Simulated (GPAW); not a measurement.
# Monolayer Sc2CCl2: surface electronic structure

Wanted: the bands by layer, the work function or ionisation potential, and valence spectra of monolayer Sc2CCl2.

Calculated with GPAW 26.7.0; DFT, PBEsol, PAW datasets of GPAW, plane waves, scalar-relativistic.

## (1) The structure

The structure is trigonal, space group P-3m1 (No. 164). Conventional cell: a = 3.444 Å, b = 3.444 Å, c = 10.071 Å, α = 90.00°, β = 90.00°, γ = 120.00°. Sc has 3 C at 2.34 Å and 3 Cl at 2.59 Å nearest. Cl has 3 Sc at 2.59 Å nearest. Nearest to C lie 6 Sc at 2.34 Å. Farther neighbours and most contacts between anions are not listed.

As a file:

```cif
data_structure
_symmetry_space_group_name_H-M 'P 1'
_symmetry_Int_Tables_number 1
_cell_length_a 3.4439
_cell_length_b 3.4439
_cell_length_c 10.0712
_cell_angle_alpha 90.000
_cell_angle_beta 90.000
_cell_angle_gamma 120.000
_cell_volume 103.45
loop_
_atom_site_label
_atom_site_type_symbol
_atom_site_fract_x
_atom_site_fract_y
_atom_site_fract_z
_atom_site_occupancy
Sc1 Sc 0.33333 0.66667 0.37786 1
Sc2 Sc 0.66667 0.33333 0.62214 1
Cl3 Cl 0.33333 0.66667 0.78750 1
Cl4 Cl 0.66667 0.33333 0.21250 1
C5 C 0.00000 0.00000 0.50000 1
```

## (2) The crystal that the slab is cut from

The crystal itself, as given and without relaxation, is the reference for what the surface changes.

run.py reads:

```python
import json
import numpy as np
from ase import Atoms
from ase.parallel import paropen
from gpaw import GPAW, PW, FermiDirac, Mixer, MixerDif, setup_paths

setup_paths.insert(0, '.')
atoms = Atoms(['Sc', 'Sc', 'Cl', 'Cl', 'C'],
              cell=[[3.443929, 0.0, 0.0], [-1.721965, 2.98253, 0.0], [0.0, 0.0, 10.071216]],
              scaled_positions=[[0.333333, 0.666667, 0.377858], [0.666667, 0.333333, 0.622142], [0.333333, 0.666667, 0.787504], [0.666667, 0.333333, 0.212496], [0.0, 0.0, 0.5]],
              pbc=(True, True, True))
params = dict(mode=PW(500),
              xc='PBEsol',
              kpts={'size': (12, 12, 4), 'gamma': True},
              occupations=FermiDirac(0.02),
              nbands=-4,
              maxiter=200,
              txt='gs.txt')
atoms.calc = calc = GPAW(**params)
atoms.get_potential_energy()
ef = calc.get_fermi_level()
nk, ns = len(calc.get_ibz_k_points()), calc.get_number_of_spins()
out = dict(free=atoms.get_potential_energy(force_consistent=True), ef=ef, nel=calc.get_number_of_electrons(), cell=atoms.cell[:], frac=atoms.get_scaled_positions(wrap=False),
           eig=[[calc.get_eigenvalues(k, s) for k in range(nk)] for s in range(ns)], forces=atoms.get_forces(apply_constraint=False))
with paropen('out.json', 'w') as f:
    json.dump(out, f, default=lambda a: a.tolist())
```

The run is started by

```sh
$ gpaw-setup -f PBEsol Sc > setup.log
$ gpaw-setup -f PBEsol Cl > setup.log
$ gpaw-setup -f PBEsol C > setup.log
$ OMP_NUM_THREADS=1 mpirun -n 4 gpaw python run.py > run.log
```

Numbers of over 12 decimals in the logs are rounded to 6 here.

What it wrote:

```text
__  _  _
 | _ |_)|_||  |
 |__||  | ||/\| - 26.7.0

units:  Angstrom and eV
cores:  4
OpenMP: True

Versions:

Paths:

Git-hashes:

OMP_NUM_THREADS: 1

Environment variables:
  GPAW_CPUPY:          False
  GPAW_DEBUG:          False
  GPAW_MPI_BACKEND:    cgpaw
  GPAW_MPI_OPTIONS:    None
  GPAW_NO_C_EXTENSION: False
  GPAW_NO_GPU_MPI:     False
  GPAW_TRACE:          False
  GPAW_USE_GPUS:       False

Input parameters:
  mode=PW(ecut=500.0),
  kpts=MonkhorstPack(size=(12, 12, 4), gamma=True),
  maxiter=200,
  nbands=-4,
  occupations=Occupations(name='fermi-dirac', width=0.02, fixmagmom=False),
  xc=XC(name='PBEsol')

Diagonalizing LCAO Hamiltonian
Converting LCAO to pw mode

         Cl

            Sc

       C Sc

            Cl

Atoms  # Å, Bohr magnetons
|   | symbol |         x |        y |        z |    initial magnetic moments |
|---|--------|-----------|----------|----------|-----------------------------|
| 0 |     Sc | -0.000002 | 1.988354 | 3.805490 | ( 0.0000,  0.0000,  0.0000) |
| 1 |     Sc |  1.721966 | 0.994176 | 6.265726 | ( 0.0000,  0.0000,  0.0000) |
| 2 |     Cl | -0.000002 | 1.988354 | 7.931123 | ( 0.0000,  0.0000,  0.0000) |
| 3 |     Cl |  1.721966 | 0.994176 | 2.140093 | ( 0.0000,  0.0000,  0.0000) |
| 4 |      C |  0.000000 | 0.000000 | 5.035608 | ( 0.0000,  0.0000,  0.0000) |

Unit cell  # Å
| periodic |         x |        y |         z |   lengths |     angles |
|----------|-----------|----------|-----------|-----------|------------|
|      yes |  3.443929 | 0.000000 |  0.000000 |  3.443929 |  90.000000 |
|      yes | -1.721965 | 2.982530 |  0.000000 |  3.443929 |  90.000000 |
|      yes |  0.000000 | 0.000000 | 10.071216 | 10.071216 | 120.000007 |

Number of symmetries: 2
Symmetry operations  # r_c * U_cc + t_c -> r_c
|   | kind |            matrix            |
|---|------|------------------------------|
| 0 |  E   |  1, 0, 0,  0, 1, 0,  0, 0, 1 |
| 1 |  i   | -1, 0, 0,  0,-1, 0,  0, 0,-1 |

BZ-sampling:
  Number of BZ points: 576
  Number of IBZ points: 292

  Monkhorst-Pack size: [12, 12, 4]
  Monkhorst-Pack shift: [0.041667, 0.041667, 0.125]

K-points  # in reciprocal-cell coordinates
|     |                                coordinates |     weight |
|-----|--------------------------------------------|------------|
|   0 | ( -0.00000000,  -0.00000000,   0.00000000) | 0.00173611 |
|   1 | ( -0.00000000,  -0.00000000,   0.25000000) | 0.00347222 |
|   2 | ( -0.00000000,  -0.00000000,   0.50000000) | 0.00173611 |
|   3 | ( -0.00000000,   0.08333333,  -0.25000000) | 0.00347222 |
|   4 | ( -0.00000000,   0.08333333,   0.00000000) | 0.00347222 |
|   5 | ( -0.00000000,   0.08333333,   0.25000000) | 0.00347222 |
|   6 | ( -0.00000000,   0.08333333,   0.50000000) | 0.00347222 |
|   7 | ( -0.00000000,   0.16666667,  -0.25000000) | 0.00347222 |
|   8 | ( -0.00000000,   0.16666667,   0.00000000) | 0.00347222 |
|   9 | ( -0.00000000,   0.16666667,   0.25000000) | 0.00347222 |
| ... |                                            |            |
| 291 | (  0.50000000,   0.50000000,   0.50000000) | 0.00173611 |

Plane wave coefficients: 2653
Cutoff: 500.0 eV

Spin-components: 1 (collinear spins)
Bands:           24
Projectors:      27
Spin-degeneracy: 2
Datatype:        complex128

  Storage: CPU
  Wave functions: 297_475_584 bytes (74_368_896 per core)
  Projectors: 371_844_480 bytes (92_961_120 per core)

Parallelization:
  kpt:    4
  domain: 1
  band:   1

Density:
  Valence electrons: 40.0
  Components: 1
  Grid points: [18 18 54]
  Charge: 0.0  # |e|

Potential:
  Grid points: [18 18 54]

species:
  Sc:
    name:    Scandium
    Z:       21.0
    valence: 11
    core:    10
    charge:  0.0  # [|e|]
    compensation charges:
      type: gauss
      rc: 0.39  # [Å]
      lmax: 2
    cutoffs:
      filter: 2.14  # [Å]
      core: 1.08  # [Å]
    projectors
    | kind |    occ | energy [eV] | rcut [Å] |
    |------|--------|-------------|----------|
    |   3s |  2.000 |     -54.868 |    1.228 |
    |   4s |  2.000 |      -4.188 |    1.228 |
    |   3p |  6.000 |     -33.549 |    1.281 |
    |   4p |  0.000 |      -1.451 |    1.281 |
    |   3d |  1.000 |      -3.246 |    1.196 |
    |    d |        |      23.966 |    1.196 |

    Using partial waves for Sc as LCAO basis

  Cl:
    name:    Chlorine
    Z:       17.0
    valence: 7
    core:    10
    charge:  0.0  # [|e|]
    compensation charges:
      type: gauss
      rc: 0.25  # [Å]
      lmax: 2
    cutoffs:
      filter: 1.40  # [Å]
      core: 1.49  # [Å]
    projectors
    | kind |    occ | energy [eV] | rcut [Å] |
    |------|--------|-------------|----------|
    |   3s |  2.000 |     -20.615 |    0.794 |
    |   3p |  5.000 |      -8.561 |    0.794 |
    |    s |        |       6.597 |    0.794 |
    |    p |        |      18.651 |    0.794 |
    |    d |        |       0.000 |    0.794 |

    Using partial waves for Cl as LCAO basis

  C:
    name:    Carbon
    Z:       6.0
    valence: 4
    core:    2
    charge:  0.0  # [|e|]
    compensation charges:
      type: gauss
      rc: 0.20  # [Å]
      lmax: 2
    cutoffs:
      filter: 1.14  # [Å]
      core: 1.14  # [Å]
    projectors
    | kind |    occ | energy [eV] | rcut [Å] |
    |------|--------|-------------|----------|
    |   2s |  2.000 |     -13.648 |    0.635 |
    |   2p |  2.000 |      -5.232 |    0.635 |
    |    s |        |      13.563 |    0.635 |
    |    p |        |      21.979 |    0.635 |
    |    d |        |       0.000 |    0.635 |

    Using partial waves for C as LCAO basis

Reference energy: -67623.361598  # eV

eigensolver:
  PPCG
  Converge bands: occupied
  niter=2

density mixing:
  MSR1-Mixer
  Pratt-step length: 0.05
  Maximum mixing coefficient: 0.75
  Old densities: 10
  SVD Regularization: 0.005
  Good broyden scale: 1.0
  Trust region scale: 1.0
  Backstep threshold: 4.0
  History deletion threshold: 6.0
  Fourier metric: weight=20.0, sigma=0.015

occupation numbers:
  Fermi-Dirac:
    width: 0.0200  # eV

poisson solver:
  ecut: 4000.0  # eV

xc functional:
  name: PBEsol with 2 nearest neighbor stencil

Initialization done in: 2.908 s

convergence criteria:
- Maximum [total energy] change in last 3 cyles: 0.0005 eV / valence electron
- Maximum integral of absolute [dens]ity change: 0.0001 electrons / valence electron
- Maximum integral of absolute [eigenst]ate change: 4e-08 eV^2 / valence electron
maximum number of iterations: 200

SCF iterations
|iter     |     time |      energy | eigst |  dens |
|---------|----------|-------------|-------|-------|
|iter:   1|       0s |  -35.501782 | +0.67 |       |
|iter:   2|       6s |  -34.174411 | -0.43 | -1.00 |
|iter:   3|      13s |  -31.766184 | +0.50 | -1.05 |
|iter:   4|      20s |  -31.573958 | -0.38 | -1.48 |
|iter:   5|      26s |  -31.610946 | -1.01 | -1.76 |
|iter:   6|      33s |  -31.598408 | -1.85 | -2.04 |
|iter:   7|      40s |  -31.593792c| -2.04 | -2.44 |
|iter:   8|      46s |  -31.594094c| -3.22 | -3.01 |
|iter:   9|      53s |  -31.594062c| -3.96 | -3.36 |
|iter:  10|      60s |  -31.594056c| -4.84 | -3.81 |
|iter:  11|      66s |  -31.594056c| -5.65 | -4.31c|
|iter:  12|      73s |  -31.594056c| -5.90 | -4.67c|
|iter:  13|      80s |  -31.594056c| -6.87 | -5.08c|
|iter:  14|      84s |  -31.594056c| -7.43c| -5.47c|

Converged in 14 steps
SCF loop duration: 91.071 s (6.505 s/step)
Energy contributions relative to reference atoms: (reference = -67623.361598)

Energy contributions:
  Kinetic:          17.412557
  Coulomb:         -20.318940
  Zero:              0.278153
  External:          0.000000
  Xc:              -28.965827
  Entropy:          -0.000000
  Spinorbit:         0.000000
  ----------------------------
  Free energy:     -31.594056
  Extrapolated:    -31.594056

dipole moment: (-3.425970, -5.933955, 0.000015)  # |e|*Ang

Fermi level: 3.894
Eigenvalues  # (at kpt = [-0.000, -0.000, 0.000])
| band index |      eig [eV] | occ [0-2] |
|------------|---------------|-----------|
|          0 |       -44.694 |     2.000 |
|        ... |               |           |
|         12 |        -0.275 |     2.000 |
|         13 |         1.047 |     2.000 |
|         14 |         1.047 |     2.000 |
|         15 |         1.219 |     2.000 |
|         16 |         1.219 |     2.000 |
|         17 |         2.685 |     2.000 |
|         18 |         3.505 |     2.000 |
|         19 |         3.505 |     2.000 |
|         20 |         5.937 |     0.000 |
|         21 |         5.938 |     0.000 |
|         22 |         6.209 |     0.000 |
|         23 |         7.456 |     0.000 |

Gap: 0.818 eV
Transition (v -> c):
  (s=0, k=0, n=19, [-0.00, -0.00, 0.00]) -> (s=0, k=266, n=20, [0.50, -0.00, 0.00])
Direct/indirect transitions are different
Direct gap: 1.109 eV
Transition at: (s=0, k=266, n=19, [0.50, -0.00, 0.00])

Forces  # eV/Ang
|        x |        y |        z |
|----------|----------|----------|
|  0.00002 | -0.00000 |  0.02621 |  # Sc   0
| -0.00002 |  0.00000 | -0.02621 |  # Sc   1
|  0.00001 |  0.00000 | -0.21588 |  # Cl   2
| -0.00001 | -0.00000 |  0.21588 |  # Cl   3
|  0.00000 |  0.00000 |  0.00000 |  # C    4

Force computation time: 0.550  # s
```

Run time: 96 s. Hardware: 4 MPI ranks of Arm Neoverse V2, shared host; 6.4 min of CPU time.

Numbers from this step:

- free energy: -31.59 eV
- Fermi energy: 3.894 eV
- gap on the k-mesh: 0.8183 eV

At this level the gap is 0.82 eV on the k-mesh of the self-consistent run, which can miss the band edges.

[end of part 1 of 4]

[Logs are printed without paths, hosts, clocks, repeated set-up lines and the standing remarks that a program may print on its own settings, such as how far it seeks lower states.]

[Hosts, paths, dates, database ids (printed as entryN), source tags and the programs' standing remarks are cut or masked in the printed files.]

[Maps of the electrostatic potential energy from the unnamed code leave out the sawtooth potential of an applied field or a dipole correction, so their vacuum need not be flat; work functions include it.]
